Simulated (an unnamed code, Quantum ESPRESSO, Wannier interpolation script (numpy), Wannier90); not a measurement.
# ZrIr in the unnamed code and in Quantum ESPRESSO with Wannier90, part 2 of 2

Aim: run one cell of ZrIr through two programs and see how far the Hall conductivities agree.

unnamed code, and Quantum ESPRESSO with Wannier90; PBE, plane waves, spinors with spin–orbit coupling; Wannier interpolation.

So far, spin Hall conductivity: step 4 (Berry-phase sums) 586.

## 8. Wannier90

Level of this step: PBE plane-wave DFT on spinors with spin-orbit coupling, PseudoDojo norm-conserving fully relativistic potentials; Wannier functions (Wannier90).

The subspace is chosen for smoothness across the zone with the frozen states kept; with no localisation steps the functions are the projections of the trial orbitals on that subspace.

The input, w.win:

```
num_wann = 36
num_bands = 74
exclude_bands = 1-16
dis_win_max = 55.27
dis_froz_max = 22.05
dis_num_iter = 40
dis_conv_tol = 1e-7
dis_mix_ratio = 0.8
num_iter = 0
conv_tol = 1e-6
conv_window = 4
num_print_cycles = 50
guiding_centres = true
spinors = true
spn_formatted = true
write_u_matrices = true
begin projections
f=0.500000,0.500000,0.500000:s;p;d
f=0.000000,0.000000,0.000000:s;p;d
end projections
begin unit_cell_cart
ang
 3.31800000 0.00000000 0.00000000
 0.00000000 3.31800000 0.00000000
 0.00000000 0.00000000 3.31800000
end unit_cell_cart
begin atoms_frac
Zr 0.50000000 0.50000000 0.50000000
Ir 0.00000000 0.00000000 0.00000000
end atoms_frac
mp_grid = 4 4 4
begin kpoints
 0.0000000000 0.0000000000 0.0000000000
 0.0000000000 0.0000000000 0.2500000000
 0.0000000000 0.0000000000 0.5000000000
 ... (the rest of the uniform mesh)
end kpoints
```

Command:

```sh
OMP_NUM_THREADS=1 mpirun -n 2 wannier90.x w > wannier90.out
```

The program printed:

```text
[excerpt: banners, tables of k-points and intermediate centres left out]
                                    SYSTEM
                                    ------
                              Lattice Vectors (Ang)
                    a_1     3.318000   0.000000   0.000000
                    a_2     0.000000   3.318000   0.000000
                    a_3     0.000000   0.000000   3.318000
                   Unit Cell Volume:      36.52827  (Ang^3)
                        Reciprocal-Space Vectors (Ang^-1)
                    b_1     1.893666   0.000000   0.000000
[...]
 All done: wannier90 exiting
```

Wannier90's subspace iteration was stopped at its cap, which is common practice; the check of the interpolation is the first test of the model.

This step gave:

```
gauge-invariant spread : 34.45 Å²
diagonal spread        : 4.28e-4 Å²
off-diagonal spread    : 23.81 Å²
total spread           : 58.26 Å²
```

Interpolated by postw90 (geninterp) along a path through the zone, the model misses the run's bands near the Fermi energy by 16 meV r.m.s. (66 meV at most).

## 9. Interpolation on dense meshes

The same sums are made on Wannier90's model.

A script takes Wannier90's subspace and gauge as they are, with no iterations of its own, and reads the exact spin matrices. Pairs of states closer than 0.02 eV are damped in the spin and orbital sums (the key broadening serves the optics alone). Meshes are rounded to multiples of the Wannier mesh, and the results are averaged over the point group, which imposes its zeros and equalities. The key l_leaves_out drops the listed p shells from the orbital operator. 

The input, berry.in:

```
seed = w
model = wannier90
reduce_mesh = true
fermi_energy = 19.04989
temperature = 300
threads = 2
electrons = 13
meshes = 24 24 24  52 52 52  76 76 76
outer_window = 10.87 55.27
frozen_window = 10.87 22.05
l_leaves_out = 2 5  # p shells of the metals
broadening = 0.2
```

Command:

```sh
python berry.py berry.in
```

The program printed:

```text
Wannier interpolation of Berry-phase quantities

 bands 74, functions 36, k-points 64 (4 4 4), neighbours 6
 states in the outer window: 62 to 72; frozen: 16 to 22
 subspace: Omega_I = 34.4541 A^2 [...]; least singular value of the projections 4.09e-02; [...]; share on the trial orbitals 0.9702
 total spread 58.2603 A^2
   n      centre (A)                     spread (A^2)
   1    1.6590    1.6590    1.6590     2.5353
   2    1.6590    1.6590    1.6590     2.5353
   3    1.6590    1.6590    1.6590     2.6303
   4    1.6590    1.6590    1.6590     2.6303
   5    1.6590    1.6590    1.6590     2.6303
   6    1.6590    1.6590    1.6590     2.6303
[...]
sums are averaged over 96 operations of the point group (48 with time reversal)
 Fermi level of the model for 13 electrons at 300 K: 19.2114 eV (+162 meV from the typed one)
 model ready after 6 s

 anomalous Hall conductivity at the Fermi level (S/cm)
   mesh            T = 0: yz          zx          xy    |  T: yz          zx          xy       seconds   points summed
   24   24   24          0.0         0.0         0.0  |         0.0         0.0         0.0      18.7     13824
   52   52   52          0.0         0.0         0.0  |         0.0         0.0         0.0       7.4      5376
   76   76   76          0.0         0.0         0.0  |         0.0         0.0         0.0      19.0     14080
 mesh 24 24 24: spin Hall z:xy x:yz y:zx     596.9     596.9     596.9; orbital    2159.9    2159.9    2159.9; Nernst   0.000   0.000   0.000
 mesh 52 52 52: spin Hall z:xy x:yz y:zx     599.1     599.1     599.1; orbital    2160.4    2160.4    2160.4; Nernst   0.000   0.000   0.000
 mesh 76 76 76: spin Hall z:xy x:yz y:zx     599.4     599.4     599.4; orbital    2162.1    2162.1    2162.1; Nernst   0.000   0.000   0.000
 largest part removed by the averaging on the shifted mesh 24 24 24 (noise of model and mesh): ahc 0, shc 5, ohc 9

 at the Fermi level, T = 300 K: states below 13.001, density of states 1.984 /eV a cell
[...]
plasma energies xx yy zz (eV):    6.588    6.588    6.588
[...]
spin Hall conductivity ((hbar/e) S/cm); rows current, columns field
   x         0.0        0.0        0.0
             0.0        0.0      599.4
             0.0     -599.4        0.0
   y         0.0        0.0     -599.4
             0.0        0.0        0.0
           599.4        0.0        0.0
   z         0.0      599.4        0.0
          -599.4        0.0        0.0
             0.0        0.0        0.0
 orbital (atom-centred) Hall conductivity ((hbar/e) S/cm); rows current, columns field
   x         0.0        0.0        0.0
             0.0        0.0     2162.1
             0.0    -2162.1        0.0
   y         0.0        0.0    -2162.1
             0.0        0.0        0.0
          2162.1        0.0        0.0
   z         0.0     2162.1        0.0
         -2162.1        0.0        0.0
             0.0        0.0        0.0
[...]
done after 51 s
```

The job ended after 51 s (2 threads; peak memory 0.35 GiB).

Counting electrons on the dense mesh moves the Fermi energy by +162 meV from the typed one; the mesh and smearing of the self-consistent run and the miss of the model all enter. All sums of the script use the moved value.

The model follows the run's bands within 1.5 eV of the Fermi energy to 16 meV r.m.s. and 66 meV at worst, inside the 50 and 400 meV that were set as limits.

On the meshes from coarse to fine the spin Hall component z:xy at 300 K reads 597, 599 and 599 (hbar/e) S/cm. The last step changes it by under 1 %, so at the Fermi energy the sum has settled for this model.

## 10. Side by side

Potentials: norm-conserving in the unnamed code, norm-conserving in Quantum ESPRESSO (the same PseudoDojo files). Cutoffs 740 and 789.1 eV, self-consistent meshes 6×6×6 and 6×6×6, smearing 0.05 and 0.05 eV.

```
                                              quantity  unnamed  Quantum ESPRESSO
                spin Hall conductivity ((hbar/e) S/cm)      586               599
miss along the path near the Fermi energy, r.m.s. (eV)  0.01973            0.0156
```

The runs together, line z:xy. Spin Hall conductivity, z:xy against shift of the Fermi energy, zero at the neutral filling; values in (hbar/e) S/cm:

```csv
shift of the Fermi energy (eV),unnamed code,Quantum ESPRESSO
-1.50,321,318
-1.35,304,305
-1.20,300,305
-1.05,314,325
-0.95,343,360
-0.80,445,475
-0.65,746,801
-0.50,1163,1196
-0.35,956,970
-0.20,754,763
-0.05,613,627
0.00,586,599
0.05,565,579
0.20,536,550
0.35,523,536
0.50,518,526
0.65,489,483
0.80,401,410
0.95,475,486
1.05,586,598
1.20,822,856
1.35,809,792
1.50,431,435
```

## 11. Size in conductance quanta

The volume an atom is 18.26 Å³, and its cube root, d = 2.63 Å, serves as a length scale. One conductance quantum over that length gives (e²/h)/d = 3.874×10⁻⁵ S / 2.63×10⁻⁸ cm = 1473 S/cm. The computed 599 (ħ/e) × S/cm is 0.41 of that. For a sample with a resistivity of 50 μΩ cm (σ = 2×10⁴ S/cm, a value assumed for the example) the spin Hall angle, θ = (2e/ħ) σ_s/σ, would be 2 × 599/20000 = 6.0 %; authors who leave out the factor 2 quote half of that.

## 12. Summary of results

- spin Hall conductivity, the unnamed code: 586 (hbar/e) S/cm
- spin Hall conductivity, Quantum ESPRESSO: 599 (hbar/e) S/cm

What this shows: The spin Hall conductivities, 586 and 599, differ by 2.2 % of the larger. Along the transition series the intrinsic spin Hall conductivity tends to be negative up to about seven s and d electrons an atom and positive beyond, following the sign of L·S. This crystal has 6.5, near the change of sign. Over the scan the two curves (z:xy) lie furthest apart at a shift of -0.60 eV (902 against 964), which is 5.2 % of the larger curve's peak. Both models are summed by one script on like meshes, so this tests the states and the Wannier functions, not the sum. The spin operators differ too: projected for the unnamed code, exact for Quantum ESPRESSO. postw90, at 0 K, on coarse meshes and at the typed Fermi energy (-162 meV from the one used above), gives a spin Hall component z:xy of 927 on 12×12×12; sums at 0 K on such meshes scatter, so these are rough checks. The orbital Hall values in the logs, 2268 and 2162, rest on different operators (the key l_leaves_out is set in one alone) and can't be compared. Only the intrinsic part is computed; wherever there are carriers, scattering adds side-jump and skew parts of either sign.

[Logs and program files are shortened in this print: banners, set-up blocks, solver, clock and traceback lines can be left out without a mark of their own.]

[Logs are printed without paths, hosts, clocks, repeated set-up lines and the standing remarks that a program may print on its own settings, such as how far it seeks lower states.]

[Hosts, paths, dates, database ids (printed as entryN), source tags and the programs' standing remarks are cut or masked in the printed files.]

[Where a cell is said to come from a database of computed structures, the database is the Materials Project.]

[Lattice constants of own cells that a recipe calls measured were typed without a cited source.]

[This study's Quantum ESPRESSO runs used version 7.5.]
